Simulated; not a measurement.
**The substitutional impurity O_N in AlN (P6_3mc) at charge +1**

How does the lattice of AlN (P6_3mc) respond to O_N at charge +1, and which states lie at the filling edge? The model is a cell of 72 host atoms with 1 N taken out and 1 O put in.

Main program and level: unnamed code; plane-wave PAW DFT, r2SCAN and HSE06; relaxation and single points of a defect supercell at fixed charge in a uniform background.

### Step 1. The starting structure

The cell holds 72 atoms: 36 Al, 35 N and 1 O. Its edges and angles: a = 9.320 Å, b = 9.320 Å, c = 9.956 Å, α = 90.0°, β = 90.0°, γ = 120.0°. It derives from AlN (space group P6_3mc). Nearest the centre at fractional (0.556, 0.444, 0.440): O35 at 0.00 Å, Al26 at 1.89 Å, Al58 at 1.89 Å, Al34 at 1.89 Å, Al33 at 1.90 Å, N28 at 3.07 Å, N32 at 3.07 Å, N60 at 3.07 Å. The cell carries charge +1.

Structure file:

```xyz
72
Lattice="9.3196 0.0000 0.0000 -4.6598 8.0710 0.0000 0.0000 0.0000 9.9565" Properties=species:S:1:pos:R:3 pbc="T T T"
Al    1.5533    0.8968    2.4852
Al    0.0000    1.7936    4.9743
N     1.5533    0.8968    4.3848
N     0.0000    1.7936    1.8957
Al    1.5533    0.8968    7.4634
Al    0.0000    1.7936    9.9525
N     1.5533    0.8968    9.3631
N     0.0000    1.7936    6.8739
Al    0.0000    3.5871    2.4852
Al   -1.5533    4.4839    4.9743
N     0.0000    3.5871    4.3848
N    -1.5533    4.4839    1.8957
Al    0.0000    3.5871    7.4634
Al   -1.5533    4.4839    9.9525
N     0.0000    3.5871    9.3631
N    -1.5533    4.4839    6.8739
Al   -1.5533    6.2774    2.4852
Al   -3.1065    7.1742    4.9743
N    -1.5533    6.2774    4.3848
N    -3.1065    7.1742    1.8957
Al   -1.5533    6.2774    7.4634
Al   -3.1065    7.1742    9.9525
N    -1.5533    6.2774    9.3631
N    -3.1065    7.1742    6.8739
Al    4.6598    0.8968    2.4852
Al    3.1065    1.7936    4.9743
N     4.6598    0.8968    4.3848
N     3.1065    1.7936    1.8957
Al    4.6598    0.8968    7.4634
Al    3.1065    1.7936    9.9525
N     4.6598    0.8968    9.3631
N     3.1065    1.7936    6.8739
Al    3.1065    3.5871    2.4852
Al    1.5533    4.4839    4.9743
O     3.1065    3.5871    4.3848
N     1.5533    4.4839    1.8957
Al    3.1065    3.5871    7.4634
Al    1.5533    4.4839    9.9525
N     3.1065    3.5871    9.3631
N     1.5533    4.4839    6.8739
Al    1.5533    6.2774    2.4852
Al    0.0000    7.1742    4.9743
N     1.5533    6.2774    4.3848
N     0.0000    7.1742    1.8957
Al    1.5533    6.2774    7.4634
Al    0.0000    7.1742    9.9525
N     1.5533    6.2774    9.3631
N     0.0000    7.1742    6.8739
Al    7.7663    0.8968    2.4852
Al    6.2130    1.7936    4.9743
N     7.7663    0.8968    4.3848
N     6.2130    1.7936    1.8957
Al    7.7663    0.8968    7.4634
Al    6.2130    1.7936    9.9525
N     7.7663    0.8968    9.3631
N     6.2130    1.7936    6.8739
Al    6.2130    3.5871    2.4852
Al    4.6598    4.4839    4.9743
N     6.2130    3.5871    4.3848
N     4.6598    4.4839    1.8957
Al    6.2130    3.5871    7.4634
Al    4.6598    4.4839    9.9525
N     6.2130    3.5871    9.3631
N     4.6598    4.4839    6.8739
Al    4.6598    6.2774    2.4852
Al    3.1065    7.1742    4.9743
N     4.6598    6.2774    4.3848
N     3.1065    7.1742    1.8957
Al    4.6598    6.2774    7.4634
Al    3.1065    7.1742    9.9525
N     4.6598    6.2774    9.3631
N     3.1065    7.1742    6.8739
```

Known beforehand: the electronic dielectric constant, (4.49, 4.49, 4.72), and the static one, (8.15, 8.15, 9.65), computed on the host (DFPT, PBEsol, on the r2SCAN cell), and a cell off the functional's own equilibrium shifts the ionic part.

The cell's shortest repeat is 9.3 Å.

### Step 2. Relaxing the atoms, r2SCAN

Each atom starts 0.05 Å or so off its site in a random direction: a symmetric start keeps its symmetry, and would miss off-centre moves and Jahn–Teller distortions. Forces are taken at one point at (¼, ¼, ¼). The cell holds 1 electron fewer than the neutral one, with a uniform background that keeps it neutral on the whole.

Input file qp1.relax/input.yaml:

```yaml
crystal:
  lattice:
    - [3.10652185, 3.0e-08, 0.0]
    - [-1.55326095, 2.69032682, 0.0]
    - [0.0, 0.0, 4.97823886]
  atoms:
    - { symbol: Al, position: [0.666667, 0.333333, 0.499203] }
    - { symbol: Al, position: [0.333333, 0.666667, 0.999203] }
    - { symbol: "N", position: [0.666667, 0.333333, 0.880797] }
    - { symbol: "N", position: [0.333333, 0.666667, 0.380797] }
  supercell: [3, 3, 2]
  defects: [{ substitution: { at: 34, symbol: O } }]
total_charge: 1
basis:
  ecutwfc: 500
  xc_grid: 2
hamiltonian:
  xc: r2scan
  pseudopotentials: { kind: paw, paw: { folder: soft_1 } }
kpoints:
  mp_grid: { grid: [1, 1, 1], shift: [0.25, 0.25, 0.25] }
scf:
  occupations: { method: fixed }
  max_iter: 100
output:
  forces: true
  charged_corrections:
    epsilon: [4.49, 4.49, 4.72]
    static_epsilon: [8.15, 8.15, 9.65]
    defect_position: [0.555556, 0.444444, 0.440398]
relax:
  f_tol: 0.02
  max_steps: 60
  random_displacement: { amplitude: 0.05, seed: 2519 }
checkpoint:
  write: "../qp1.relax.run"
  compress: false
  write_wavefunctions: true
  write_every: 100000
```

On the command line:

```sh
dft run input.yaml --threads 8 --pin off --max-ram 18841MiB --backend cpu --events-out ev --progress --plain --runs-dir out
```

Numbers of over 12 decimals in the logs are rounded to 6 here.

The log of the run:

```text
[... repeated set-up lines and file paths are left out, and long positions are rounded to six places ...]
Engine: dft, aarch64-unknown-linux-gnu
Pseudopotentials: kind: paw
Pseudopotential: Al, paw, valence charge 3, recommended cutoff 500 eV (meta_gga), soft_1/Al.paw
Pseudopotential: N, paw, valence charge 5, recommended cutoff 500 eV (meta_gga), soft_1/N.paw
Pseudopotential: O, paw, valence charge 6, recommended cutoff 500 eV (meta_gga), soft_1/O.paw
Functional definition: r2SCAN
  parameter k0 = 0.174
  parameter k1 = 0.065
  parameter a1 = 4.9479
  exchange = r2scan_x(k0 = k0, k1 = k1, a1 = a1)
  correlation = r2scan_c
Crystal: 72 atoms, lattice volume = 748.907 Å³
Basis set: ecut = 500 eV, 18913 PW (Γ), exchange–correlation on 144×144×150 points (8 copies of the dense FFT grid, shifted against one another)
Bands: 216, of which v1, the nominal top of the filled ones, is band 144 counted from 1 (143 counted from 0)
Symmetry: 1 space group operations
k-points: 1
Non-local potential: Al, projectors of the file, l = 0: 2, l = 1: 2, l = 2: 1
Non-local potential: N, projectors of the file, l = 0: 2, l = 1: 2, l = 2: 1
Non-local potential: O, projectors of the file, l = 0: 2, l = 1: 2, l = 2: 1
PAW form: soft (Blöchl's): semilocal exchange-correlation on the pseudo side does not see the compensation charge
PAW frozen core: Al, regenerated for the run's functional (the file was generated under x = pbe(κ = 0.804, μ = 0.219515), c = pbe(β = 0.066725))
PAW frozen core: N, regenerated for the run's functional (the file was generated under x = pbe(κ = 0.804, μ = 0.219515), c = pbe(β = 0.066725))
PAW frozen core: O, regenerated for the run's functional (the file was generated under x = pbe(κ = 0.804, μ = 0.219515), c = pbe(β = 0.066725))
PAW one-centre angular grid: Al, 302 points (default); XC on 160 Gauss nodes
PAW one-centre angular grid: N, 302 points (default); XC on 160 Gauss nodes
PAW one-centre angular grid: O, 302 points (default); XC on 160 Gauss nodes
Initial density: superposition of atomic densities (chi_scale 0.1, normalization cell, long waves kept (reshape's long-wave potential 0.19 eV rms))
Initial wavefunctions: pseudopotential atomic-orbital guess
Functional: x = r2scan, c = r2scan; τ floored in thin density (d = 2e-4 eV/Å³)
SCF iter   1: F=—  HF=-33659.539109 eV  |F-HF|=—  |Δ(HF+E_count)|=         —  Δρ=1.40e-1  dr2=1.85e2  dr2_τ=2.01e1  ethr=3.10e-3  ⟨swp⟩=6.0  Hψ=743  notcnv=0  defer=66
preconditioner: auto → Resta (q_TF=auto, 2.327 Å⁻¹)  ε∞=3.2  [insulator: Δε(μ)=6.629 eV  Ē_g=15.366 eV  n_scr=156 (ndim 8)  ℏωp=23.0 eV  f_vac=0.000  ε∞_Penn≈3.2]
SCF iter   2: F=—  HF=-33613.047396 eV  |F-HF|=—  |Δ(HF+E_count)|=    4.65e1  Δρ=4.78e-2  dr2=1.24e1  dr2_τ=4.17e0  ethr=3.10e-3  ⟨swp⟩=4.0  Hψ=496  notcnv=0  defer=66
SCF iter   3: F=—  HF=-33616.705924 eV  |F-HF|=—  |Δ(HF+E_count)|=    3.66e0  Δρ=2.46e-2  dr2=3.14e0  dr2_τ=1.64e-1  ethr=3.10e-3  ⟨swp⟩=2.0  Hψ=376  notcnv=0  defer=67
SCF iter   4: F=—  HF=-33616.961948 eV  |F-HF|=—  |Δ(HF+E_count)|=   2.56e-1  Δρ=4.91e-3  dr2=1.29e-1  dr2_τ=1.87e-2  ethr=1.09e-3  ⟨swp⟩=3.0  Hψ=274  notcnv=0  defer=68
SCF iter   5: F=—  HF=-33616.938884 eV  |F-HF|=—  |Δ(HF+E_count)|=   2.31e-2  Δρ=1.34e-3  dr2=9.11e-3  dr2_τ=1.38e-3  ethr=4.47e-5  ⟨swp⟩=3.0  Hψ=377  notcnv=0  defer=69
SCF iter   6: F=—  HF=-33616.938763 eV  |F-HF|=—  |Δ(HF+E_count)|=   1.21e-4  Δρ=2.81e-4  dr2=6.05e-4  dr2_τ=3.37e-5  ethr=3.16e-6  ⟨swp⟩=2.0  Hψ=362  notcnv=0  defer=70
SCF iter   7: F=—  HF=-33616.938914 eV  |F-HF|=—  |Δ(HF+E_count)|=   1.51e-4  Δρ=6.11e-5  dr2=2.51e-5  dr2_τ=3.18e-6  ethr=2.10e-7  ⟨swp⟩=2.0  Hψ=296  notcnv=0  defer=70
SCF iter   8: F=-33616.938911 eV  HF=-33616.938913 eV  |F-HF|=2.25e-6  |Δ(HF+E_count)|=   1.27e-6  Δρ=2.38e-5  dr2=3.83e-6  dr2_τ=6.64e-7  ethr=3.47e-9  ⟨swp⟩=3.0  Hψ=508  notcnv=0
SCF 1 converged in 8 iterations: F = -33616.938911 eV  dr2 = 3.83e-6
  greatest PAW one-centre occupation: 0.865 electrons in one spin orbital (limit 2), on the O atom at site 34 (counted from 0), in its partial waves of l = 0
relax step   1: F+E_penalty+E_count = -33616.93891067 eV  Δ(F+E_penalty+E_count) = +0.000e0 eV  max|allowed force component| = 1.934e0 eV/Å  Δτ_max = 0.0000 Å  (8 SCF iters, dr2 threshold 1.00e-5 eV, accepted)
[... the SCF cycles and remarks between the steps are left out from here to the last step ...]
relax step   2: F+E_penalty+E_count = -33618.47776373 eV  Δ(F+E_penalty+E_count) = -1.539e0 eV  max|allowed force component| = 1.035e0 eV/Å  Δτ_max = 0.0584 Å  (6 SCF iters, dr2 threshold 1.00e-4 eV, accepted)
relax step   3: F+E_penalty+E_count = -33619.15489474 eV  Δ(F+E_penalty+E_count) = -6.771e-1 eV  max|allowed force component| = 8.056e-2 eV/Å  Δτ_max = 0.0554 Å  (5 SCF iters, dr2 threshold 6.70e-5 eV, accepted)
relax step   4: F+E_penalty+E_count = -33619.15601404 eV  Δ(F+E_penalty+E_count) = -1.119e-3 eV  max|allowed force component| = 4.164e-2 eV/Å  Δτ_max = 0.0068 Å  (5 SCF iters, dr2 threshold 4.06e-7 eV, accepted)
SCF iter   1: F=—  HF=-33619.156947 eV  |F-HF|=—  |Δ(HF+E_count)|=         —  Δρ=1.91e-4  dr2=2.92e-4  dr2_τ=1.20e-3  ethr=8.22e-7  ⟨swp⟩=4.0  Hψ=420  notcnv=0  defer=70
SCF iter   2: F=—  HF=-33619.156881 eV  |F-HF|=—  |Δ(HF+E_count)|=   6.58e-5  Δρ=1.04e-4  dr2=8.42e-5  dr2_τ=2.31e-6  ethr=1.01e-7  ⟨swp⟩=3.0  Hψ=368  notcnv=0  defer=63
SCF iter   3: F=—  HF=-33619.156358 eV  |F-HF|=—  |Δ(HF+E_count)|=   5.23e-4  Δρ=3.41e-5  dr2=6.97e-6  dr2_τ=1.68e-6  ethr=2.92e-8  ⟨swp⟩=2.0  Hψ=297  notcnv=0  defer=63
SCF iter   4: F=—  HF=-33619.156357 eV  |F-HF|=—  |Δ(HF+E_count)|=   4.03e-7  Δρ=9.52e-6  dr2=4.31e-7  dr2_τ=2.73e-8  ethr=2.42e-9  ⟨swp⟩=2.0  Hψ=294  notcnv=0  defer=63
SCF iter   5: F=-33619.156358 eV  HF=-33619.156358 eV  |F-HF|=2.63e-8  |Δ(HF+E_count)|=   2.28e-7  Δρ=2.61e-6  dr2=5.29e-8  dr2_τ=7.84e-9  ethr=3.47e-11  ⟨swp⟩=4.0  Hψ=614  notcnv=0
SCF 5 converged in 5 iterations: F = -33619.156358 eV  dr2 = 5.29e-8
relax step   5: F+E_penalty+E_count = -33619.15635760 eV  Δ(F+E_penalty+E_count) = -3.436e-4 eV  max|allowed force component| = 1.167e-2 eV/Å  Δτ_max = 0.0042 Å  (5 SCF iters, accepted)
NSCF: frozen V_eff on 1 k-points
the band table was solved once a step of the walk had ended and its energy, with any forces and stress, was formed, with the checks that follow a solve (1172 applications of the Hamiltonian). They found nothing against the state; [...]
iter 1 solved again at ethr=1.84e-11 eV; its pass at ethr=3.10e-3 eV (dr2=5.29e-8 eV) is discarded
SCF iter   1: F=—  HF=-33619.156358 eV  |F-HF|=—  |Δ(HF+E_count)|=         —  Δρ=2.61e-6  dr2=5.29e-8  dr2_τ=7.83e-9  ethr=1.84e-11  ⟨swp⟩=1.0  Hψ=602  notcnv=0
SCF iter   2: F=-33619.156358 eV  HF=-33619.156358 eV  |F-HF|=2.11e-10  |Δ(HF+E_count)|=   8.06e-9  Δρ=9.88e-7  dr2=8.60e-9  dr2_τ=9.25e-10  ethr=1.84e-11  ⟨swp⟩=3.0  Hψ=508  notcnv=0
SCF 6 converged in 2 iterations: F = -33619.156358 eV  dr2 = 8.60e-9
NSCF: frozen V_eff on 1 k-points
the band table was solved once a step of the walk had ended and its energy, with any forces and stress, was formed, with the checks that follow a solve (791 applications of the Hamiltonian). They found nothing against the state; [...]
SCF converged after 2 iterations
Free energy (F): -33619.156358 eV
Harris-Foulkes:  -33619.156358 eV  (|F-HF|=2.11e-10)
Internal energy: -33619.156358 eV  (E = F + TS)
E sigma→0 (E₀):  -33619.156358 eV
Fermi energy:    6.682199 eV
--- Per-component energies (eV) ---
  E_band       = 387.036033
  E_kinetic    = 5703.239307
  E_local      = -7764.383792  (includes V_loc(G=0)·N_el)
  E_nonlocal   = 1584.247198
  E_hartree    = 2897.170721
  E_xc         = -3469.512117
  E_vxc        = -4250.286240  (∫ρ·V_xc dr)
  E_paw        = -21812.539367  (= ΣΔE_a)
  E_vpaw       = -907.827584  (= ΣTr[D̂ρ^β])
  E_aug_tail   = 0.000778  (compensation charges beyond the density's cutoff)
  E_vtau       = 227.704897  (kinetic-family band-sum trace: ∫τ·v_τ [+ j·A + Jᵃ·Aᵃ] dr)
  E_ewald      = -10754.148485
  E_core_change = -3.230601  (= ΣΔE_core)
  E_smearing   = -0.000000  (= −TS)
  E_closure    = -0.000000  (closes the sum)
  E_deformation_potential = 17.226904  (in the stress; not in F)
  Σ components = -33619.156358   (vs F -33619.156358, Δ=0.00e0)
--- Forces (eV/Å), atoms counted from 1 ---
  atom   1  Al     0.00151060    -0.00014726    -0.00011774
  atom   2  Al    -0.00024806    -0.00255527     0.00081458
  [... 23 atoms left out ...]
  atom  26  Al    -0.00003723    -0.00280576     0.00113116
  [... 1 atom left out ...]
  atom  28  N      0.00074772    -0.00464350    -0.00076912
  [... 3 atoms left out ...]
  atom  32  N      0.00570669     0.00170405    -0.00253323
  atom  33  Al    -0.00452040     0.00153504     0.00214944
  atom  34  Al     0.00185121    -0.00186063     0.00026360
  atom  35  O     -0.00757488     0.00281342    -0.00639467
  [... 4 atoms left out ...]
  atom  40  N      0.00633022    -0.00024912    -0.00144230
  [... 17 atoms left out ...]
  atom  58  Al     0.00794109     0.00126170    -0.00304201
  [... 1 atom left out ...]
  atom  60  N      0.00610267    -0.00072407     0.00077172
  [... 3 atoms left out ...]
  atom  64  N     -0.00011721    -0.00141497    -0.00162581
  [... 8 atoms left out ...]
  max |Σ_I F_I| component: 3.47e-2 eV/Å
--- Charged-cell corrections in eV (Makov–Payne, q = +1.000 e, ε = [8.150, 8.150, 9.650]) ---
  F (periodic)     = -33619.156358  (uncorrected; the corrections below are reported, never added to it)
  E_corr1          = +0.262777  (monopole, q²α_M/2ε̄L, of the cell on which ε is isotropic)
  F Makov-Payne    = -33618.893580  (F + E_corr1; no measured alignment; for a localised charge, not one spread in a band: unchecked)
  no potential alignment in this run, which stands beside a crystal: run the host's input off dft write-host-input, and read the two finished runs by dft place-levels (neither reads a slab, a wire or a sheet, whose cell leaves a vacuum)
--- Band table (eV) ---
  k-point 0: bands = ["-13.3867", "-8.6800", "-8.3846", "-8.3715", [... 208 left out ...] "17.7299", "17.7546", "17.7735", "17.7874"]
--- Relaxed structure (5 steps of the walk, 5 accepted, 0 SCFs on fresh bases) ---
  F+E_penalty+E_count = -33619.15635760 eV   max|allowed force component| = 1.167e-2 eV/Å
  atoms:
    - { symbol: Al, position: [0.220830, 0.110586, 0.248689] }
    - { symbol: Al, position: [0.109807, 0.221641, 0.500171] }
    [... 23 atoms left out ...]
    - { symbol: Al, position: [0.440396, 0.214685, 0.501087] }
    [... 1 atom left out ...]
    - { symbol: N, position: [0.444564, 0.222440, 0.192050] }
    [... 3 atoms left out ...]
    - { symbol: N, position: [0.445164, 0.223761, 0.688724] }
    - { symbol: Al, position: [0.555336, 0.444329, 0.241160] }
    - { symbol: Al, position: [0.440544, 0.559145, 0.501119] }
    - { symbol: O, position: [0.555185, 0.444504, 0.439002] }
    [... 4 atoms left out ...]
    - { symbol: N, position: [0.445202, 0.554383, 0.688755] }
    [... 17 atoms left out ...]
    - { symbol: Al, position: [0.784938, 0.559247, 0.501113] }
    [... 1 atom left out ...]
    - { symbol: N, position: [0.777210, 0.555103, 0.192025] }
    [... 3 atoms left out ...]
    - { symbol: N, position: [0.775824, 0.554393, 0.688739] }
    [... 8 atoms left out ...]
```

Wall time 39 s (8 threads of Arm Neoverse V1, shared host); peak memory 1.7 GiB.

The steps of the relaxation:

| step | energy less that of the first step (eV) | largest force component (eV/Å) |
| --- | --- | --- |
| 1 | 0.0000 | 1.9336 |
| 2 | -1.5389 | 1.0353 |
| 3 | -2.2160 | 0.0806 |
| 4 | -2.2171 | 0.0416 |
| 5 | -2.2174 | 0.0117 |

The atoms that moved most (Å, from the sites as typed, ahead of the random displacement, the mean shift of all atoms taken out):

| atom | dx | dy | dz | length |
| --- | --- | --- | --- | --- |
| Al33 | 0.001 | 0.000 | -0.082 | 0.082 |
| Al26 | 0.000 | -0.060 | 0.017 | 0.063 |
| Al58 | 0.052 | 0.031 | 0.017 | 0.062 |
| Al34 | -0.051 | 0.030 | 0.018 | 0.062 |
| Al37 | 0.000 | 0.000 | 0.028 | 0.028 |
| N40 | 0.015 | -0.009 | -0.014 | 0.022 |
| N64 | -0.011 | -0.009 | -0.014 | 0.020 |
| N36 | 0.006 | -0.003 | 0.019 | 0.020 |

The largest force component ends at 0.0117 eV/Å, within the tolerance of 0.02 eV/Å. The energy fell by 2.22 eV, counted from the randomly displaced start.

Neighbours of O35 at the end:

| atom | distance (Å) |
| --- | --- |
| Al34 | 1.951 |
| Al58 | 1.955 |
| Al26 | 1.955 |
| Al33 | 1.970 |
| N36 | 3.039 |
| N28 | 3.043 |
| N60 | 3.043 |
| N40 | 3.055 |
| N64 | 3.058 |
| N32 | 3.059 |
| N27 | 3.095 |
| N59 | 3.095 |
| N11 | 3.095 |
| N43 | 3.095 |
| N67 | 3.095 |
| N3 | 3.096 |

[end of part 1 of 2]

[Logs are printed without paths, hosts, clocks, repeated set-up lines and the standing remarks that a program may print on its own settings, such as how far it seeks lower states.]

[Hosts, paths, dates, database ids (printed as entryN), source tags and the programs' standing remarks are cut or masked in the printed files.]

[A defect's name tells the site on which it was built; relaxed atoms can leave that site.]

[For some hosts the program warned that the k-mesh of the response run may be too coarse for force constants and the static dielectric constant; such warnings are not shown here.]
